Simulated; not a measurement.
# Bands by layer and vacuum level of the (111) face of CsCl-type RuSi (slab Ru8Si9), part 4 of 4

Wanted: the bands by layer, the work function or ionisation potential, and valence spectra of the (111) face of CsCl-type RuSi (slab Ru8Si9).

DFT, PBEsol, plane-wave PAW, default files, scalar-relativistic (the session's first sound run).

So far, work function, upper face (eV): 5.04 in steps 3, 4 and 5.

### Step 6. Before relaxation

This step: DFT, PBEsol, plane-wave PAW, default files, scalar-relativistic.

The unrelaxed cell shows how much of the result comes from relaxation.

Input file input.yaml:

```yaml
crystal:
  lattice:
    - [4.1240222094, 0.0, 0.0]
    - [2.0620111047, 3.5715079991, 0.0]
    - [0.0, 0.0, 26.4690001344]
  atoms:
    - { symbol: Si, position: [0.333333333, 0.333333333, 0.754429711] }
    - { symbol: Ru, position: [0.666666667, 0.666666667, 0.722625998] }
    - { symbol: Si, position: [0.0, 0.0, 0.690822284] }
    - { symbol: Ru, position: [0.333333333, 0.333333333, 0.65901857] }
    - { symbol: Si, position: [0.666666667, 0.666666667, 0.627214856] }
    - { symbol: Ru, position: [0.0, 0.0, 0.595411142] }
    - { symbol: Si, position: [0.333333333, 0.333333333, 0.563607428] }
    - { symbol: Ru, position: [0.666666667, 0.666666667, 0.531803714] }
    - { symbol: Si, position: [0.0, 0.0, 0.5] }
    - { symbol: Ru, position: [0.333333333, 0.333333333, 0.468196286] }
    - { symbol: Si, position: [0.666666667, 0.666666667, 0.436392572] }
    - { symbol: Ru, position: [0.0, 0.0, 0.404588858] }
    - { symbol: Si, position: [0.333333333, 0.333333333, 0.372785144] }
    - { symbol: Ru, position: [0.666666667, 0.666666667, 0.34098143] }
    - { symbol: Si, position: [0.0, 0.0, 0.309177716] }
    - { symbol: Ru, position: [0.333333333, 0.333333333, 0.277374002] }
    - { symbol: Si, position: [0.666666667, 0.666666667, 0.245570289] }
kpoints:
  mp_grid: { grid: [12, 12, 1] }
scf:
  occupations: { method: fermi_dirac, width: 0.05 }
  n_extra_bands: 14
hamiltonian:
  xc: pbesol
  pseudopotentials: { kind: paw }
output:
  forces: true
  write_potential: true
  volumetric_format: []
  dos:
    projected:
      site_lists:
        layer_1: [0]
        layer_2: [1]
        layer_3: [2]
        middle: [6, 7, 8, 9, 10]
        other_layers: [3, 4, 5, 11, 12, 13, 14, 15, 16]
    de: 0.05
    e_range: [-30, 12]
    method: { smearing: { sigma: 0.15, scheme: gaussian } }
  eigenstates:
    kpoints:
      - [-0.33333333, 0.33333333, 0.0]
      - [-0.375, 0.3125, 0.0]
      - [-0.41666667, 0.29166667, 0.0]
      - [-0.45833333, 0.27083333, 0.0]
      - [0.5, 0.25, 0.0]
      - [0.45833333, 0.22916667, 0.0]
      # [... 30 more points ...]
      - [-0.375, 0.25, 0.0]
      - [-0.35416667, 0.29166667, 0.0]
    e_range: [-8.0, 4.0]
    unfold:
      supercell_matrix: [[1, 0, 0], [0, 1, 0], [0, 0, 1]]
      layers:
        axis: 3
        edges: [0.09445, 0.356883, 0.388686, 0.611314, 0.643116, 0.905549]
```

Launch:

```console
$ dft run input.yaml --threads 4 --pin off --max-ram 14336MiB --backend cpu --events-out ev --progress --plain --runs-dir out
```

Numbers of over 12 decimals in the logs are rounded to 6 here.

Output:

```text
[...]
Crystal: 17 atoms, lattice volume = 389.861 Å³
Basis set: ecut = 420 eV, 7541 PW (Γ), exchange–correlation on 60×60×360 points (8 copies of the dense FFT grid, shifted against one another)
Bands: 96, of which v1, the nominal top of the filled ones, is band 82 counted from 1 (81 counted from 0)
Symmetry: 12 space group operations
[...]
k-points: 19 of 144
[...]
SCF iter   1: F=—  HF=-52133.714487 eV  |F-HF|=—  |Δ(HF+E_count)|=         —  Δρ=8.59e-3  dr2=5.10e-1  ethr=1.77e-3  ⟨swp⟩=10.2  Hψ=10098  notcnv=0  defer=22
[...]
SCF iter   9: F=-52133.648631 eV  HF=-52133.648631 eV  |F-HF|=6.60e-9  |Δ(HF+E_count)|=   2.19e-7  Δρ=2.90e-6  dr2=5.05e-8  ethr=6.10e-11  ⟨swp⟩=24.6  Hψ=17790  notcnv=0
SCF 1 converged in 9 iterations: F = -52133.648631 eV  dr2 = 5.05e-8
[...]
SCF converged after 9 iterations
Free energy (F): -52133.648631 eV
[...]
Internal energy: -52133.618401 eV  (E = F + TS)
E sigma→0 (E₀):  -52133.633516 eV
Entropy (-TS):   -0.030230 eV (-1.778 meV/atom)
Fermi energy:    7.902859 eV
[...]
--- Forces (eV/Å), atoms counted from 1 ---
  atom   1  Si     0.00000000     0.00000000    -0.24114076
  atom   2  Ru    -0.00000000     0.00000000    -0.98688364
  atom   3  Si    -0.00000000     0.00000000     0.96730056
  atom   4  Ru    -0.00000000     0.00000000    -0.42718662
  atom   5  Si     0.00000000     0.00000000     0.75763893
  atom   6  Ru    -0.00000000    -0.00000000    -0.27127147
  atom   7  Si    -0.00000000     0.00000000     0.13469527
  atom   8  Ru    -0.00000000    -0.00000000    -0.16241077
  atom   9  Si     0.00000000     0.00000000     0.00000000
  atom  10  Ru     0.00000000     0.00000000     0.16241077
  atom  11  Si     0.00000000    -0.00000000    -0.13469527
  atom  12  Ru    -0.00000000     0.00000000     0.27127147
  atom  13  Si     0.00000000    -0.00000000    -0.75763893
  atom  14  Ru     0.00000000    -0.00000000     0.42718662
  atom  15  Si    -0.00000000    -0.00000000    -0.96730056
  atom  16  Ru    -0.00000000    -0.00000000     0.98688364
  atom  17  Si     0.00000000    -0.00000000     0.24114076
  max |Σ_I F_I| component: 3.89e-16 eV/Å
--- Band table (eV; the first three rows and the last of 19) ---
  k-point 0: bands = [... 78 lower, 7.6343, 7.6343, 8.4190, 8.4190, 8.5994, 9.2738, 9.9900, 10.6393, ... 10 higher]
  k-point 1: bands = [... 78 lower, 7.5868, 7.8675, 8.0956, 8.3925, 8.7781, 9.4818, 9.9136, 10.0502, ... 10 higher]
  k-point 2: bands = [... 78 lower, 7.4298, 7.7973, 8.1964, 8.2961, 8.8246, 9.1031, 9.1440, 9.3648, ... 10 higher]
  k-point 18: bands = [... 78 lower, 6.3430, 6.4689, 6.4689, 7.6833, 7.6833, 8.8394, 8.8394, 8.9413, ... 10 higher]
```

Wall time 49 s (4 threads of Arm Neoverse V1, shared host); peak memory 1.7 GiB.

Numbers from this step:

| Property | Result |
| --- | --- |
| free energy | -52133.6486 eV |
| energy at zero smearing | -52133.6335 eV |
| smearing term TS | 0.03023 eV |
| Fermi energy | 7.903 eV |
| DOS at the Fermi level | 3.583 states/eV/cell |
| work function, upper face | 5.148 eV |
| work function, lower face | 5.148 eV |

A(k,E), total over k along the path and E. Zero: Fermi level.

Values in eV⁻¹, 12 rows by 16 columns, each cell a mean:
```
 0.6  1.6  1.8  2.5  3.0  5.6  8.0  7.9  4.6  3.1  2.9  2.9  3.6  2.9  1.0  0.6
 3.6  4.3  4.9  4.4  5.9  6.1  2.5  3.6  6.5  4.6  3.7  3.7  3.0  3.5  4.2  3.6
 5.4  4.8  5.0  5.8  5.2  2.7  2.9  2.7  3.7  5.3  4.9  4.2  4.1  4.2  4.7  5.4
 2.4  2.4  2.7  3.8  3.9  4.2  4.0  4.1  4.0  4.5  3.8  2.0  1.7  1.8  2.2  2.4
 3.1  4.5  6.4  7.0  6.9  6.8  7.1  7.0  6.8  6.3  6.0  5.6  5.2  5.0  4.2  3.1
10.4  9.0  7.7  7.6  8.4  8.5  8.2  8.3  8.7  8.9  8.6  8.0  7.6  7.9  9.1 10.5
 8.7  8.7  8.4  7.4  5.7  4.9  4.7  4.8  5.1  6.1  7.9  9.7 10.1 10.1  9.3  8.7
 7.0  7.2  6.2  4.7  3.8  3.4  3.2  3.3  3.6  4.1  4.9  5.9  6.6  6.7  6.8  6.9
 4.8  4.4  4.7  5.0  5.4  6.0  6.6  6.4  5.8  5.4  5.6  6.3  6.7  5.8  4.9  4.8
 3.3  4.0  4.6  4.7  4.9  5.0  4.9  4.9  4.9  4.8  4.9  4.7  4.4  4.8  4.1  3.4
 4.0  3.7  3.7  4.1  3.9  3.5  3.3  3.3  3.6  3.8  2.8  1.8  1.6  2.0  3.3  4.0
 2.3  2.1  1.7  1.8  2.1  2.5  2.7  2.7  2.3  2.0  1.8  1.5  1.4  1.5  1.8  2.2
```
Columns: k along the path (Å⁻¹) from 0 to 2.40; rows upwards: E (eV) from -7.7 to 3.07.

Peaks of A(k,E) at the labelled points: for each region the eleven nearest the zero at most, each over 6 % of that point's highest, and the highest may be left out; weight and spread sum the levels within three half widths or 0.3 eV, so near peaks share levels. Peaks of the spectral function, the first 40 of 95 rows:

| point | weight on | E (eV) | A (1/eV) | weight near the peak | rms spread of levels (eV) |
| --- | --- | --- | --- | --- | --- |
| K | total | -6.04 | 5.012 | 5 | 0.29 |
| K | total | -5.52 | 4.378 | 4 | 0.248 |
| K | total | -4.44 | 6.993 | 7 | 0.194 |
| K | total | -4.08 | 8.242 | 7 | 0.194 |
| K | total | -3.16 | 10.02 | 9 | 0.234 |
| K | total | -2.78 | 7.612 | 10 | 0.341 |
| K | total | -2.34 | 10.92 | 12 | 0.298 |
| K | total | -2.08 | 11.88 | 14 | 0.293 |
| K | total | -1.82 | 11.13 | 16 | 0.334 |
| K | total | -0.22 | 3.985 | 2 | 0 |
| K | total | 1.08 | 8.853 | 9 | 0.219 |
| K | top | -6.78 | 0.664 | 0.4 | 0.243 |
| K | top | -6.02 | 1.204 | 1.305 | 0.27 |
| K | top | -5.52 | 1.291 | 1.207 | 0.247 |
| K | top | -4.08 | 1.935 | 1.323 | 0.152 |
| K | top | -3.12 | 2.689 | 2.076 | 0.19 |
| K | top | -2.08 | 2.836 | 3.103 | 0.295 |
| K | top | -1.54 | 3.426 | 3.571 | 0.268 |
| K | top | -0.22 | 1.663 | 0.909 | 0 |
| K | top | 0.98 | 1.951 | 2.307 | 0.255 |
| K | top | 1.48 | 1.917 | 2.307 | 0.255 |
| K | middle | -6.8 | 3.604 | 2.676 | 0.23 |
| K | middle | -6.2 | 1.819 | 2.469 | 0.331 |
| K | middle | -5.52 | 1.379 | 1.02 | 0.247 |
| K | middle | -4.46 | 4.204 | 3.632 | 0.198 |
| K | middle | -4.08 | 3.579 | 3.632 | 0.198 |
| K | middle | -3.4 | 5.053 | 3.217 | 0.113 |
| K | middle | -2.36 | 5.812 | 6.167 | 0.288 |
| K | middle | -2.08 | 5.043 | 6.482 | 0.268 |
| K | middle | -1.86 | 5.161 | 6.512 | 0.271 |
| K | middle | -0.22 | 0.462 | 0.099 | 0 |
| K | middle | 1.08 | 4.465 | 3.599 | 0.146 |
| Γ | total | -5.06 | 8.876 | 6 | 0.103 |
| Γ | total | -4.28 | 8.623 | 6 | 0.137 |
| Γ | total | -2.8 | 5.029 | 4 | 0.215 |
| Γ | total | -2.16 | 9.104 | 9 | 0.22 |
| Γ | total | -1.88 | 9.422 | 11 | 0.325 |
| Γ | total | -1.08 | 8.68 | 8 | 0.245 |
| Γ | total | -0.32 | 6.041 | 4 | 0.146 |
| Γ | total | 0.54 | 4.944 | 3 | 0.085 |

The DOS has structure finer than the step of the table below, so its rows give means over 1 eV, whole bins alone (the curve runs from -14.8 to 2.67 eV). Peaks (eV: height): total -9.1: 8.41, -4.7: 12.7, -2.0: 20.9, 1.1: 17.7; Ru 4d -4.7: 8.44, -2.0: 17.1, 1.1: 10.9; Si 3p -5.7: 4.55, -4.5: 3.82, 1.1: 4.69, 2.0: 3.56; Si 3s -9.1: 4.46, -7.8: 3.55, 1.1: 1.32; Ru 5s -11.9: 0.624, -11.3: 0.880, -10.8: 0.757, -10.2: 0.735.

* holds the states left over by the projection beside any projected weight of its own. The DOS by E, zero at the Fermi level; means over each step; values in states/eV/cell:

| E (eV) | total | Ru 4d | Si 3p | Si 3s | Ru 5s | Ru 5p* |
| --- | --- | --- | --- | --- | --- | --- |
| -14 | 0 | 0 | 0 | 0 | 0 | 0 |
| -13 | 0.274 | 4.1e-4 | 0.0132 | 0.102 | 0.157 | 0.00113 |
| -12 | 1.13 | 0.0123 | 0.130 | 0.459 | 0.521 | 0.0114 |
| -11 | 2.12 | 0.0895 | 0.372 | 0.965 | 0.663 | 0.0335 |
| -10 | 4.14 | 0.608 | 0.715 | 2.17 | 0.572 | 0.0773 |
| -9 | 5.79 | 1.79 | 0.787 | 2.93 | 0.202 | 0.0818 |
| -8 | 3.96 | 1.17 | 0.895 | 1.60 | 0.253 | 0.0386 |
| -7 | 3.15 | 1.17 | 1.24 | 0.511 | 0.193 | 0.0348 |
| -6 | 8.95 | 4.12 | 3.88 | 0.395 | 0.432 | 0.122 |
| -5 | 10.7 | 6.56 | 3.51 | 0.228 | 0.187 | 0.215 |
| -4 | 9.46 | 6.38 | 2.53 | 0.254 | 0.136 | 0.172 |
| -3 | 16.4 | 12.8 | 2.58 | 0.443 | 0.343 | 0.250 |
| -2 | 18.7 | 15.2 | 2.41 | 0.337 | 0.336 | 0.432 |
| -1 | 12.2 | 9.09 | 2.02 | 0.448 | 0.262 | 0.371 |
| 0 | 4.67 | 2.37 | 1.47 | 0.424 | 0.147 | 0.263 |
| 1 | 11.2 | 6.60 | 3.09 | 0.964 | 0.253 | 0.266 |
| 2 | 7.95 | 3.15 | 3.30 | 0.965 | 0.139 | 0.394 |

The planar mean, electrostatic potential oscillates, so the rows of the table below give means over windows of 1.62 Å about each position, cut where the curve ends. Its maxima inside the range that stand out by 2 % of the span (Å: eV): 8.2: -11.3, 9.9: -11.5, 11.6: -11.7, 13.2: -11.6, 14.9: -11.7, 16.6: -11.5, 18.2: -11.3. Its minima: 7.4: -14.5, 9.0: -14.9, 10.7: -15.0, 12.4: -15.1, 14.1: -15.1, 15.7: -15.0, 17.5: -14.9, 19.1: -14.5.

From the Fermi level. Table of planar mean, electrostatic potential by z; means over each step:

z (Å), planar mean, electrostatic potential (eV) and a bar from the least value:
```
     0.81        5.1 ##############################
     2.43        5.1 ##############################
     4.05        5.1 ##############################
     5.67        0.6 #######################
     7.29      -12.6 ##
     8.91      -13.5 
    10.53      -13.6 
    12.15      -13.7 
    13.77      -13.7 
    15.39      -13.6 
    17.01      -13.5 
    18.63      -13.2 #
    20.25       -4.5 ###############
    21.87        4.8 #############################
    23.49        5.1 ##############################
    25.11        5.1 ##############################
```

Levels are drawn here with a half width of 0.2 eV, so heights of A(k,E) don't compare between steps with other widths.

Side by side:

```csv
quantity,this run,base run,difference
"work function, upper face (eV)",5.1479,5.0428,0.105
"work function, lower face (eV)",5.1479,5.0428,0.105
DOS at the Fermi level (states/eV/cell),3.583,3.6609,-0.0779
```

The two runs differ clearly in the work function, upper face: 5.15 eV against 5.04 eV.

### Step 7. Maps in the surface zone

Analysers record intensity over the zone at fixed energy, so the same weights are taken on a square grid of wave vectors.

Input file input.yaml:

```yaml
crystal:
  lattice:
    - [4.1240222094, 0.0, 0.0]
    - [2.0620111047, 3.5715079991, 0.0]
    - [0.0, 0.0, 26.4690001344]
  atoms:
    - { symbol: Si, position: [0.3333333333, 0.3333333333, 0.7508743553] }
    - { symbol: Ru, position: [0.6666666667, 0.6666666667, 0.7192866005] }
    - { symbol: Si, position: [0.0, 0.0, 0.6971132505] }
    - { symbol: Ru, position: [0.3333333333, 0.3333333333, 0.6573431724] }
    - { symbol: Si, position: [0.6666666667, 0.6666666667, 0.6281217723] }
    - { symbol: Ru, position: [0.0, 0.0, 0.595411142] }
    - { symbol: Si, position: [0.3333333333, 0.3333333333, 0.563607428] }
    - { symbol: Ru, position: [0.6666666667, 0.6666666667, 0.531803714] }
    - { symbol: Si, position: [0.0, 0.0, 0.5] }
    - { symbol: Ru, position: [0.3333333333, 0.3333333333, 0.468196286] }
    - { symbol: Si, position: [0.6666666667, 0.6666666667, 0.436392572] }
    - { symbol: Ru, position: [0.0, 0.0, 0.404588858] }
    - { symbol: Si, position: [0.3333333333, 0.3333333333, 0.3718782277] }
    - { symbol: Ru, position: [0.6666666667, 0.6666666667, 0.3426568276] }
    - { symbol: Si, position: [0.0, 0.0, 0.3028867495] }
    - { symbol: Ru, position: [0.3333333333, 0.3333333333, 0.2807133995] }
    - { symbol: Si, position: [0.6666666667, 0.6666666667, 0.2491256447] }
kpoints:
  mp_grid: { grid: [12, 12, 1] }
scf:
  occupations: { method: fermi_dirac, width: 0.05 }
  n_extra_bands: 14
hamiltonian:
  xc: pbesol
  pseudopotentials: { kind: paw }
output:
  forces: true
  write_potential: true
  volumetric_format: []
  eigenstates:
    kpoints:
      - [0.2839129, 0.0218068, 0.0]
      - [0.3734237, 0.0665622, 0.0]
      - [0.4629346, 0.1113177, 0.0]
      - [-0.4475545, 0.1560731, 0.0]
      - [-0.3580436, 0.2008286, 0.0]
      - [-0.2685327, 0.245584, 0.0]
      # [... 73 more points ...]
      - [-0.0895109, -0.0447554, 0.0]
      - [0.0, 0.0, 0.0]
    e_range: [-3.0, 1.5]
    unfold:
      supercell_matrix: [[1, 0, 0], [0, 1, 0], [0, 0, 1]]
      layers:
        axis: 3
        edges: [0.098005, 0.357267, 0.391857, 0.608143, 0.642732, 0.901993]
```

Output:

```text
[...]
Crystal: 17 atoms, lattice volume = 389.861 Å³
Basis set: ecut = 420 eV, 7541 PW (Γ), exchange–correlation on 60×60×360 points (8 copies of the dense FFT grid, shifted against one another)
Bands: 96, of which v1, the nominal top of the filled ones, is band 82 counted from 1 (81 counted from 0)
Symmetry: 12 space group operations
[...]
k-points: 19 of 144
[...]
SCF iter   1: F=—  HF=-52134.008284 eV  |F-HF|=—  |Δ(HF+E_count)|=         —  Δρ=8.08e-3  dr2=4.86e-1  ethr=1.77e-3  ⟨swp⟩=10.1  Hψ=10128  notcnv=0  defer=19
[...]
SCF iter   8: F=-52133.952220 eV  HF=-52133.952220 eV  |F-HF|=4.77e-8  |Δ(HF+E_count)|=   6.38e-7  Δρ=3.91e-6  dr2=6.95e-8  ethr=6.10e-11  ⟨swp⟩=23.1  Hψ=19081  notcnv=0
SCF 1 converged in 8 iterations: F = -52133.952220 eV  dr2 = 6.95e-8
[...]
SCF converged after 8 iterations
Free energy (F): -52133.952220 eV
[...]
Internal energy: -52133.920913 eV  (E = F + TS)
E sigma→0 (E₀):  -52133.936567 eV
Entropy (-TS):   -0.031307 eV (-1.842 meV/atom)
Fermi energy:    7.891011 eV
[...]
--- Forces (eV/Å), atoms counted from 1 ---
  atom   1  Si     0.00000000     0.00000000    -0.01158208
  atom   2  Ru     0.00000000     0.00000000     0.00444621
  atom   3  Si    -0.00000000     0.00000000     0.00122494
  atom   4  Ru    -0.00000000     0.00000000     0.00978654
  atom   5  Si     0.00000000    -0.00000000     0.00182408
  atom   6  Ru     0.00000000    -0.00000000    -0.29867991
  atom   7  Si     0.00000000    -0.00000000    -0.02082555
  atom   8  Ru     0.00000000    -0.00000000    -0.16009152
  atom   9  Si     0.00000000     0.00000000     0.00000000
  atom  10  Ru     0.00000000     0.00000000     0.16009152
  atom  11  Si    -0.00000000     0.00000000     0.02082555
  atom  12  Ru     0.00000000     0.00000000     0.29867991
  atom  13  Si    -0.00000000     0.00000000    -0.00182408
  atom  14  Ru     0.00000000    -0.00000000    -0.00978654
  atom  15  Si    -0.00000000    -0.00000000    -0.00122494
  atom  16  Ru     0.00000000    -0.00000000    -0.00444621
  atom  17  Si     0.00000000    -0.00000000     0.01158208
  max |Σ_I F_I| component: 3.59e-17 eV/Å
--- Band table (eV; the first three rows and the last of 19) ---
  k-point 0: bands = [... 78 lower, 7.6472, 7.7833, 8.5132, 8.5132, 8.6403, 9.4459, 9.7953, 10.5328, ... 10 higher]
  k-point 1: bands = [... 78 lower, 7.5995, 8.0243, 8.2129, 8.4689, 8.7936, 9.6073, 9.7960, 9.9901, ... 10 higher]
  k-point 2: bands = [... 78 lower, 7.4141, 7.9403, 8.3045, 8.3599, 8.7291, 9.0769, 9.1891, 9.3867, ... 10 higher]
  k-point 18: bands = [... 78 lower, 6.4117, 6.4299, 6.4299, 7.6049, 7.6049, 8.6939, 8.6939, 9.1439, ... 10 higher]
```

Elapsed: 77 s, on 4 threads; peak memory 2 GiB; 5.1 min of CPU time.

This step gave:

```
free energy               : -52133.9522 eV
energy at zero smearing   : -52133.9366 eV
smearing term TS          : 0.03131 eV
Fermi energy              : 7.891 eV
work function, upper face : 5.043 eV
work function, lower face : 5.043 eV
```

A(k, E = +0.00 eV), top over kx and ky. Zero: Fermi level; centre [0, 0, 0]; axes [1, 0, 0], [0, 1, 0].

Values in eV⁻¹, 12 rows by 16 columns, each cell a mean:
```
1.16 0.43 0.18 0.19 0.23 0.21 0.19 0.17 0.17 0.19 0.21 0.23 0.19 0.18 0.43 1.16
1.45 0.53 0.24 0.24 0.31 0.24 0.16 0.15 0.15 0.16 0.24 0.31 0.24 0.24 0.53 1.45
1.06 0.47 0.17 0.18 0.21 0.25 0.27 0.31 0.31 0.27 0.25 0.21 0.18 0.17 0.47 1.06
0.68 0.17 0.15 0.15 0.27 0.57 0.84 1.32 1.32 0.84 0.57 0.27 0.15 0.15 0.17 0.68
0.26 0.16 0.15 0.18 0.51 1.12 1.27 1.32 1.32 1.27 1.12 0.51 0.18 0.15 0.16 0.26
0.27 0.27 0.20 0.40 1.04 1.40 0.97 0.78 0.78 0.97 1.40 1.04 0.40 0.20 0.27 0.27
0.27 0.27 0.20 0.40 1.04 1.40 0.97 0.78 0.78 0.97 1.40 1.04 0.40 0.20 0.27 0.27
0.26 0.16 0.15 0.18 0.51 1.12 1.27 1.32 1.32 1.27 1.12 0.51 0.18 0.15 0.16 0.26
0.68 0.17 0.15 0.15 0.27 0.57 0.84 1.32 1.32 0.84 0.57 0.27 0.15 0.15 0.17 0.68
1.06 0.47 0.17 0.18 0.21 0.25 0.27 0.31 0.31 0.27 0.25 0.21 0.18 0.17 0.47 1.06
1.45 0.53 0.24 0.24 0.31 0.24 0.16 0.15 0.15 0.16 0.24 0.31 0.24 0.24 0.53 1.45
1.16 0.43 0.18 0.19 0.23 0.21 0.19 0.17 0.17 0.19 0.21 0.23 0.19 0.18 0.43 1.16
```
Columns: kx (Å⁻¹) from -1.09 to 1.09; rows upwards: ky (Å⁻¹) from -1.09 to 1.09.

A(k, E = -0.50 eV), top over kx and ky. Zero: Fermi level; centre [0, 0, 0]; axes [1, 0, 0], [0, 1, 0].

Ten even steps from '_' (0.47 eV⁻¹) to '@' (2.88 eV⁻¹):
```
::==--==@@##==++--++==##@@==--==::
::__==@@..--**::__::**--..@@==__::
::__==%%..::**..__..**::..%%==__::
::--====@@%%==++::++==%%@@====--::
====__..--==__::==::__==--..__====
--::____--..::......::..--____::--
++--::::**--::__--__::--**::::--++
++++##--..__==......==__..--##++++
....%%--..++....--....++..--%%....
++++##--..__==......==__..--##++++
++--::::**--::__--__::--**::::--++
--::____--..::......::..--____::--
====__..--==__::==::__==--..__====
::--====@@%%==++::++==%%@@====--::
::__==%%..::**..__..**::..%%==__::
::__==@@..--**::__::**--..@@==__::
::==--==@@##==++--++==##@@==--==::
```
Columns: kx (Å⁻¹) from -1.09 to 1.09; rows upwards: ky (Å⁻¹) from -1.09 to 1.09.

Levels are drawn here with a half width of 0.1 eV, so heights of A(k,E) don't compare between steps with other widths.

In the map at +0.00 eV the intensity peaks 0.41 Å⁻¹ from the map's centre (the map runs past the first zone), and 31 % of the points pass 30 % of that peak; the grid step of 0.14 Å⁻¹ is coarse against sharp contours.

### Step 8. What came out

| Property | Result |
| --- | --- |
| work function | 5.04 eV |
| Ru 4d centre of the filled part above −10 eV, from the plotted curve, middle | -3.38 eV |

In words: The Fermi level of the (111) face of CsCl-type RuSi (slab Ru8Si9) lies 5.04 eV below the vacuum. Only the strongest levels a point were stored, too few to count surface states. At 21.2 eV the valence spectrum has its highest listed peaks within 10.8 eV at 1.9 eV (Ru 4d) and 4.5 eV (Ru 4d). At 1486.7 eV the valence spectrum has its highest listed peaks within 13 eV at 1.9 eV (Ru 4d) and 4.5 eV (Ru 4d). The shell named is the one with most of the intensity, cross sections included, not always the one with most states there. In the main run, from 1486.7 eV towards hard X-rays the Si 3s share grows by 9 points, as its cross section falls more slowly with photon energy than those of the shells it gains on. With spin-orbit coupling on, the work function stays within 0.02 eV. With the starting positions, the work function moves from 5.04 to 5.15 eV. The structure comes from a computed Materials Project entry, not from a measurement. The slab's own atoms span 13.3 Å, so bulk bands appear as a few quantum-well levels, and states of the two faces can mix.

[Logs are printed without paths, hosts, clocks, repeated set-up lines and the standing remarks that a program may print on its own settings, such as how far it seeks lower states.]

[Hosts, paths, dates, database ids (printed as entryN), source tags and the programs' standing remarks are cut or masked in the printed files.]

[Maps of the electrostatic potential energy from the program leave out the sawtooth potential of an applied field or a dipole correction, so their vacuum need not be flat; work functions include it.]
